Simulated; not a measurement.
## LaOF (P4/nmm): the host for defect calculations

Aim: the runs on the perfect crystal LaOF (P4/nmm) that a defect calculation needs first.

Main program and level: unnamed code; plane-wave PAW DFT, PBEsol; relaxation of the host's cell and atoms, in the first sound run; inputs show where later runs differ.

## Step 1: Starting point

The structure is tetragonal, space group P4/nmm (No. 129). Conventional cell: a = 4.069 Å, b = 4.069 Å, c = 5.814 Å, α = 90.00°, β = 90.00°, γ = 90.00°. La has 4 O at 2.39 Å and 4 F at 2.62 Å nearest. Nearest to O lie 4 La at 2.39 Å. Nearest to F lie 4 La at 2.62 Å. Farther neighbours and most contacts between anions are not listed.

## Step 2: Host cell relaxation

Lattice and positions are set free, within the symmetry that the program keeps.

cell/input.yaml

```yaml
crystal:
  lattice:
    - [4.0692441, 0.0, 0.0]
    - [0.0, 4.0692441, 0.0]
    - [0.0, 0.0, 5.8139215]
  atoms:
    - { symbol: La, position: [0.5, 0.0, 0.71570579] }
    - { symbol: La, position: [0.0, 0.5, 0.28429421] }
    - { symbol: O, position: [0.0, 0.0, 0.5] }
    - { symbol: O, position: [0.5, 0.5, 0.5] }
    - { symbol: F, position: [0.5, 0.5, 0.0] }
    - { symbol: F, position: [0.0, 0.0, 0.0] }
basis:
  ecutwfc: 420
  xc_grid: 2
hamiltonian:
  xc: pbesol
kpoints:
  mp_grid: { grid: [7, 7, 5] }
scf:
  occupations: { method: fixed }
  max_iter: 100
relax:
  f_tol: 0.005
  max_steps: 60
  cell: {}
output:
  forces: true
  stress: true
checkpoint:
  write: "../cell.run"
  compress: false
  write_wavefunctions: false
  write_every: 100000
```

Run with:

```sh
dft run input.yaml --threads 4 --pin off --max-ram 7536MiB --backend cpu --events-out ev --progress --plain --runs-dir out
```

Numbers of over 12 decimals in the logs are rounded to 6 here.

Output:

```text
[... repeated set-up lines and file paths are left out, and long positions are rounded to six places ...]
Engine: dft, x86_64-unknown-linux-gnu
Pseudopotentials: kind: paw
Pseudopotential: La, paw, valence charge 11, recommended cutoff 420 eV (normal), La.paw
Pseudopotential: O, paw, valence charge 6, recommended cutoff 420 eV (normal), O.paw
Pseudopotential: F, paw, valence charge 7, recommended cutoff 420 eV (normal), F.paw
Functional definition: PBEsol
  exchange = pbesol_x
  correlation = pbesol_c
Crystal: 6 atoms, lattice volume = 96.271 Å³
Basis set: ecut = 420 eV, 1875 PW (Γ), exchange–correlation on 60×60×80 points (8 copies of the dense FFT grid, shifted against one another)
Bands: 30, of which v1, the nominal top of the filled ones, is band 24 counted from 1 (23 counted from 0)
Symmetry: 16 space group operations
Space group: P4/nmm (ITA 129), of the structure as read, at distance tolerance 4.6e-5 Å
k-points: 30 of 245
Non-local potential: La, projectors of the file, l = 0: 3, l = 1: 2, l = 2: 2, l = 3: 3
Non-local potential: O, projectors of the file, l = 0: 2, l = 1: 2, l = 2: 1
Non-local potential: F, projectors of the file, l = 0: 2, l = 1: 2, l = 2: 1
PAW form: soft (Blöchl's): semilocal exchange-correlation on the pseudo side does not see the compensation charge
PAW frozen core: La, regenerated for the run's functional, and the local potential with it (the file was generated under x = pbe(κ = 0.804, μ = 0.219515), c = pbe(β = 0.066725))
PAW frozen core: O, regenerated for the run's functional, and the local potential with it (the file was generated under x = pbe(κ = 0.804, μ = 0.219515), c = pbe(β = 0.066725))
PAW frozen core: F, regenerated for the run's functional, and the local potential with it (the file was generated under x = pbe(κ = 0.804, μ = 0.219515), c = pbe(β = 0.066725))
PAW one-centre angular grid: La, 590 points (default); XC on 64 Gauss nodes
PAW one-centre angular grid: O, 110 points (default); XC on 64 Gauss nodes
PAW one-centre angular grid: F, 110 points (default); XC on 64 Gauss nodes
Initial density: superposition of atomic densities (neutral atoms: chi_scale 0, normalization atom), corrected by the library's trained network
Initial wavefunctions: pseudopotential atomic-orbital guess
Functional: x = pbesol(κ = 0.804, μ = 0.123457), c = pbesol(β = 0.046)
SCF iter   1: F=—  HF=-15057.758681 eV  |F-HF|=—  |Δ(HF+E_count)|=         —  Δρ=1.53e-2  dr2=1.77e-1  ethr=1.77e-3  ⟨swp⟩=5.7  Hψ=3542  notcnv=0  defer=90
preconditioner: auto → Resta (q_TF=auto, 2.429 Å⁻¹)  ε∞=4.6  [insulator: Δε(μ)=4.391 eV  Ē_g=13.221 eV  n_scr=20 (ndim 8)  ℏωp=25.1 eV  f_vac=0.076  ε∞_Penn≈4.6]
SCF iter   2: F=—  HF=-15057.720739 eV  |F-HF|=—  |Δ(HF+E_count)|=   3.79e-2  Δρ=4.68e-3  dr2=1.43e-2  ethr=3.69e-4  ⟨swp⟩=3.8  Hψ=2022  notcnv=0  defer=118
SCF iter   3: F=—  HF=-15057.717887 eV  |F-HF|=—  |Δ(HF+E_count)|=   2.85e-3  Δρ=1.06e-3  dr2=7.25e-4  ethr=2.98e-5  ⟨swp⟩=3.9  Hψ=1509  notcnv=0  defer=88
automatic band count: iteration 3 solves 29 bands in place of 30: the levels show a gap, and the empty bands left out lie too high to hold charge; the band table lists the bands solved (type scf.n_extra_bands for more)
SCF iter   4: F=—  HF=-15057.718166 eV  |F-HF|=—  |Δ(HF+E_count)|=   2.80e-4  Δρ=4.88e-4  dr2=1.92e-4  ethr=1.51e-6  ⟨swp⟩=3.1  Hψ=1687  notcnv=0  defer=90
SCF iter   5: F=—  HF=-15057.718194 eV  |F-HF|=—  |Δ(HF+E_count)|=   2.78e-5  Δρ=1.02e-4  dr2=1.44e-5  ethr=3.99e-7  ⟨swp⟩=2.0  Hψ=1314  notcnv=0  defer=90
SCF iter   6: F=—  HF=-15057.718098 eV  |F-HF|=—  |Δ(HF+E_count)|=   9.60e-5  Δρ=3.21e-5  dr2=1.07e-6  ethr=3.01e-8  ⟨swp⟩=2.0  Hψ=1346  notcnv=0  defer=82
SCF iter   7: F=-15057.718100 eV  HF=-15057.718100 eV  |F-HF|=2.08e-7  |Δ(HF+E_count)|=   2.30e-6  Δρ=7.65e-6  dr2=7.85e-8  ethr=2.08e-10  ⟨swp⟩=5.4  Hψ=3770  notcnv=0
SCF 1 converged in 7 iterations: F = -15057.718100 eV  dr2 = 7.85e-8
  greatest PAW one-centre occupation: 0.973 electrons in one spin orbital (limit 2), on the La atom at site 1 (counted from 0), in its partial waves of l = 0
relax step   1: F+E_penalty+E_count = -15057.71810044 eV  Δ(F+E_penalty+E_count) = +0.000e0 eV  max|allowed force component| = 1.171e-1 eV/Å  Δτ_max = 0.0000 Å  P = -2.419 GPa  Ω = 96.271 Å³  (7 SCF iters, dr2 threshold 1.00e-7 eV, accepted)
[... the SCF cycles and remarks between the steps are left out from here to the last step ...]
relax step   2: F+E_penalty+E_count = -15057.72294317 eV  Δ(F+E_penalty+E_count) = -4.843e-3 eV  max|allowed force component| = 1.177e-1 eV/Å  Δτ_max = 0.0060 Å  P = +3.327 GPa  Ω = 92.066 Å³  energy of the carried Pulay correction = +1.402e-2 eV  (7 SCF iters, dr2 threshold 6.00e-7 eV, rejected (line search))
relax step   3: F+E_penalty+E_count = -15057.73810993 eV  Δ(F+E_penalty+E_count) = -2.001e-2 eV  max|allowed force component| = 1.330e-3 eV/Å  Δτ_max = 0.0017 Å  P = -0.089 GPa  Ω = 94.476 Å³  energy of the carried Pulay correction = +5.907e-3 eV  (10 SCF iters, accepted)
relax step   4: F+E_penalty+E_count = -15057.73838548 eV  Δ(F+E_penalty+E_count) = -2.755e-4 eV  max|allowed force component| = 2.476e-3 eV/Å  Δτ_max = 0.0002 Å  P = +0.007 GPa  Ω = 94.399 Å³  energy of the carried Pulay correction = +6.166e-3 eV  (6 SCF iters, dr2 threshold 4.08e-8 eV, accepted)
relax step   5: F+E_penalty+E_count = -15057.73839213 eV  Δ(F+E_penalty+E_count) = -6.651e-6 eV  max|allowed force component| = 1.391e-2 eV/Å  Δτ_max = 0.0006 Å  P = -0.007 GPa  Ω = 94.397 Å³  energy of the carried Pulay correction = +6.172e-3 eV  (4 SCF iters, dr2 threshold 8.47e-9 eV, accepted)
relax step   6: F+E_penalty+E_count = -15057.73837965 eV  Δ(F+E_penalty+E_count) = +1.248e-5 eV  max|allowed force component| = 5.348e-4 eV/Å  Δτ_max = 0.0006 Å  P = +0.002 GPa  Ω = 94.403 Å³  energy of the carried Pulay correction = +6.151e-3 eV  (4 SCF iters, dr2 threshold 1.21e-8 eV, accepted)
relax step   7: F+E_penalty+E_count = -15057.73316281 eV  Δ(F+E_penalty+E_count) = +5.217e-3 eV  max|allowed force component| = 5.867e-4 eV/Å  Δτ_max = 0.0000 Å  P = -0.114 GPa  Ω = 94.403 Å³  stress off target by 1.16e-1 GPa  SCF on the basis re-selected at this cell (its energy is not comparable with the rows above)  (6 SCF iters)
relax step   8: F+E_penalty+E_count = -15057.73348569 eV  Δ(F+E_penalty+E_count) = -3.229e-4 eV  max|allowed force component| = 2.086e-5 eV/Å  Δτ_max = 0.0003 Å  P = -0.003 GPa  Ω = 94.314 Å³  energy of the carried Pulay correction = +2.902e-4 eV  (6 SCF iters, dr2 threshold 3.35e-8 eV, accepted)
iter 1 solved again at ethr=2.68e-9 eV; its pass at ethr=3.10e-3 eV (dr2=1.28e-6 eV) is discarded
SCF iter   1: F=—  HF=-15057.733243 eV  |F-HF|=—  |Δ(HF+E_count)|=         —  Δρ=1.13e-5  dr2=1.96e-8  ethr=2.68e-9  ⟨swp⟩=4.4  Hψ=7001  notcnv=0  defer=120
SCF iter   2: F=—  HF=-15057.733125 eV  |F-HF|=—  |Δ(HF+E_count)|=   1.18e-4  Δρ=4.93e-6  dr2=6.12e-9  ethr=4.08e-11  ⟨swp⟩=2.1  Hψ=1588  notcnv=0  defer=120
SCF iter   3: F=—  HF=-15057.733125 eV  |F-HF|=—  |Δ(HF+E_count)|=   7.12e-9  Δρ=1.85e-6  dr2=1.10e-9  ethr=1.28e-11  ⟨swp⟩=2.0  Hψ=1366  notcnv=0  defer=120
SCF iter   4: F=—  HF=-15057.733125 eV  |F-HF|=—  |Δ(HF+E_count)|=   1.57e-9  Δρ=3.44e-7  dr2=1.84e-10  ethr=2.29e-12  ⟨swp⟩=2.0  Hψ=1514  notcnv=0  defer=120
SCF iter   5: F=—  HF=-15057.733125 eV  |F-HF|=—  |Δ(HF+E_count)|=  4.69e-10  Δρ=3.22e-7  dr2=7.00e-11  ethr=1.00e-12  ⟨swp⟩=5.0  Hψ=3325  notcnv=0
SCF iter   6: F=-15057.733125 eV  HF=-15057.733125 eV  |F-HF|=0.00e0  |Δ(HF+E_count)|=  3.09e-11  Δρ=1.30e-7  dr2=1.14e-11  ethr=1.00e-12  ⟨swp⟩=4.9  Hψ=3138  notcnv=0
SCF 9 converged in 6 iterations: F = -15057.733125 eV  dr2 = 1.14e-11
relax step   9: F+E_penalty+E_count = -15057.73312474 eV  Δ(F+E_penalty+E_count) = +3.610e-4 eV  max|allowed force component| = 1.503e-5 eV/Å  Δτ_max = 0.0000 Å  P = -0.007 GPa  Ω = 94.314 Å³  stress off target by 6.64e-3 GPa  SCF on the basis re-selected at this cell (its energy is not comparable with the rows above)  (6 SCF iters)
basis re-selected at this cell: Δ(F+E_penalty+E_count) = +3.610e-4 eV, ΔP = -0.003 GPa vs the last step (what re-selecting the basis moved, of the pressure what is left beyond the Pulay correction that the steps carried, after the strain that the cell walked [...]
SCF converged after 6 iterations
Free energy (F): -15057.733125 eV
Harris-Foulkes:  -15057.733125 eV  (|F-HF|=0.00e0)
Internal energy: -15057.733125 eV  (E = F + TS)
E sigma→0 (E₀):  -15057.733125 eV
Fermi energy:    8.243372 eV
--- Per-component energies (eV) ---
  E_band       = -83.665104
  E_kinetic    = 1149.873829
  E_local      = -2432.163125  (includes V_loc(G=0)·N_el)
  E_nonlocal   = 440.028939
  E_hartree    = 890.899934
  E_xc         = -582.795624
  E_vxc        = -688.348144  (∫ρ·V_xc dr)
  E_paw        = -11350.746718  (= ΣΔE_a)
  E_vpaw       = -334.865419  (= ΣTr[D̂ρ^β])
  E_aug_tail   = 0.008936  (compensation charges beyond the density's cutoff)
  E_ewald      = -3173.333775
  E_core_change = 0.494480  (= ΣΔE_core)
  E_smearing   = -0.000000  (= −TS)
  E_closure    = -0.000000  (closes the sum)
  Σ components = -15057.733125   (vs F -15057.733125, Δ=0.00e0)
--- Forces (eV/Å), atoms counted from 1 ---
  atom   1  La    -0.00000000     0.00000000     0.00001503
  atom   2  La     0.00000000     0.00000000    -0.00001503
  atom   3  O      0.00000000     0.00000000    -0.00000000
  atom   4  O     -0.00000000     0.00000000     0.00000000
  atom   5  F      0.00000000     0.00000000    -0.00000000
  atom   6  F     -0.00000000     0.00000000     0.00000000
  max |Σ_I F_I| component: 1.74e-18 eV/Å
--- Stress (GPa, compression-positive) ---
       -0.006636       0.000000       0.000000
        0.000000      -0.006636       0.000000
        0.000000       0.000000      -0.006634
  P = ⅓ Tr σ = -0.0066 GPa (-0.066 kbar)
--- Relaxed structure (7 steps of the walk, 6 accepted, 2 SCFs on fresh bases) ---
  F+E_penalty+E_count = -15057.73312474 eV   max|allowed force component| = 1.503e-5 eV/Å   (the final SCF, on the basis selected at the relaxed cell)
  cell:  # Å, volume = 94.3144 Å³
    - [4.040226, 0, 0.0]
    - [0, 4.040226, 0.0]
    - [0.0, 0.0, 5.777856]
  atoms:
    - { symbol: La, position: [0.500000, 0, 0.716104] }
    - { symbol: La, position: [0, 0.500000, 0.283896] }
    - { symbol: O, position: [0, 0, 0.5] }
    - { symbol: O, position: [0.500000, 0.500000, 0.5] }
    - { symbol: F, position: [0.500000, 0.500000, 0] }
    - { symbol: F, position: [0, 0, 0] }
```

Run time: 15 s. Hardware: 4 threads of Intel Xeon Platinum 8259CL at 2.50GHz (Skylake/Cascade Lake), shared host; peak memory 0.51 GiB.

The steps of the relaxation:

```
step  energy less that of the first step (eV)  largest force component (eV/Å)  pressure (GPa)  volume (Å³)
   1                                   0.0000                          0.1171           -2.42        96.27
   2                                  -0.0048                          0.1177            3.33        92.07
   3                                  -0.0200                          0.0013           -0.09        94.48
   4                                  -0.0203                          0.0025            0.01        94.40
   5                                  -0.0203                          0.0139           -0.01        94.40
   6                                  -0.0203                          0.0005            0.00        94.40
   7                                  -0.0151                          0.0006           -0.11        94.40
   8                                  -0.0154                          0.0000            0.00        94.31
  9*                                  -0.0150                          0.0000           -0.01        94.31
```

Relaxation steps marked * repeat the geometry before them on a plane-wave basis chosen anew for their cell, so energy and pressure can jump there. The log counts 2 steps on a newly chosen plane-wave basis, not all of them marked here; energy and pressure can jump at such steps. Relaxation step 2 was tried and not accepted.

The run keeps the 16 symmetry operations that it works with, so distortions that break them were not tested.

```
conventional cell, symmetrised  before  after  change
                         a (Å)   4.069  4.040  -0.7 %
                         b (Å)   4.069  4.040  -0.7 %
                         c (Å)   5.814  5.778  -0.6 %
              volume (Å³/atom)   16.05  15.72  -2.0 %
```

The relaxed structure:

```xyz
6
Lattice="4.0402 0.0000 0.0000 0.0000 4.0402 0.0000 0.0000 0.0000 5.7779" Properties=species:S:1:pos:R:3 pbc="T T T"
La    2.0201    0.0000    4.1375
La    0.0000    2.0201    1.6403
O     0.0000    0.0000    2.8889
O     2.0201    2.0201    2.8889
F     2.0201    2.0201    0.0000
F     0.0000    0.0000    0.0000
```

This step gave:

| Item | Value |
| --- | --- |
| pressure | -0.006635 GPa |

The relaxation ends with a largest force component of 1.5e-5 eV/Å and a pressure of -0.01 GPa.

## Step 3: Primitive cell on a dense mesh

A dense mesh gives the host's converged energy, against which the supercell's sampling is tested.

This step: plane-wave PAW DFT, PBEsol; single point of the host's primitive cell on a dense mesh.

dense/input.yaml

```yaml
crystal:
  lattice:
    - [4.0402264214, 0.0, 0.0]
    - [0.0, 4.0402264214, 0.0]
    - [0.0, 0.0, 5.7778558057]
  atoms:
    - { symbol: La, position: [0.5, 0.0, 0.7161036925] }
    - { symbol: La, position: [0.0, 0.5, 0.2838963075] }
    - { symbol: O, position: [0.0, 0.0, 0.5] }
    - { symbol: O, position: [0.5, 0.5, 0.5] }
    - { symbol: F, position: [0.5, 0.5, 0.0] }
    - { symbol: F, position: [0.0, 0.0, 0.0] }
basis:
  ecutwfc: 420
  xc_grid: 2
hamiltonian:
  xc: pbesol
kpoints:
  mp_grid: { grid: [7, 7, 5] }
scf:
  occupations: { method: fermi_dirac, width: 0.01 }
  max_iter: 80
```

Output:

```text
[...]
Crystal: 6 atoms, lattice volume = 94.314 Å³
Basis set: ecut = 420 eV, 1875 PW (Γ), exchange–correlation on 60×60×80 points (8 copies of the dense FFT grid, shifted against one another)
Bands: 30, of which v1, the nominal top of the filled ones, is band 24 counted from 1 (23 counted from 0)
Symmetry: 16 space group operations
[...]
k-points: 30 of 245
[...]
SCF iter   1: F=—  HF=-15057.773719 eV  |F-HF|=—  |Δ(HF+E_count)|=         —  Δρ=1.54e-2  dr2=1.76e-1  ethr=1.77e-3  ⟨swp⟩=6.9  Hψ=4070  notcnv=0
[...]
SCF iter   7: F=-15057.733125 eV  HF=-15057.733124 eV  |F-HF|=1.96e-7  |Δ(HF+E_count)|=   2.64e-6  Δρ=7.70e-6  dr2=7.17e-8  ethr=2.08e-10  ⟨swp⟩=2.0  Hψ=2774  notcnv=0
SCF 1 converged in 7 iterations: F = -15057.733125 eV  dr2 = 7.17e-8
[...]
SCF converged after 7 iterations
Free energy (F): -15057.733125 eV
[...]
Internal energy: -15057.733125 eV  (E = F + TS)
E sigma→0 (E₀):  -15057.733125 eV
Fermi energy:    10.555801 eV
[...]
```

Run time: 1.5 s. Hardware: 4 threads; peak memory 0.46 GiB.

(Part 1 of 3 ends here.)

[Logs are printed without paths, hosts, clocks, repeated set-up lines and the standing remarks that a program may print on its own settings, such as how far it seeks lower states.]

[Hosts, paths, dates, database ids (printed as entryN), source tags and the programs' standing remarks are cut or masked in the printed files.]

[Runs of the host that timed out are not shown.]

[For some hosts the program warned that the k-mesh of the response run may be too coarse for force constants and the static dielectric constant; such warnings are not always shown.]
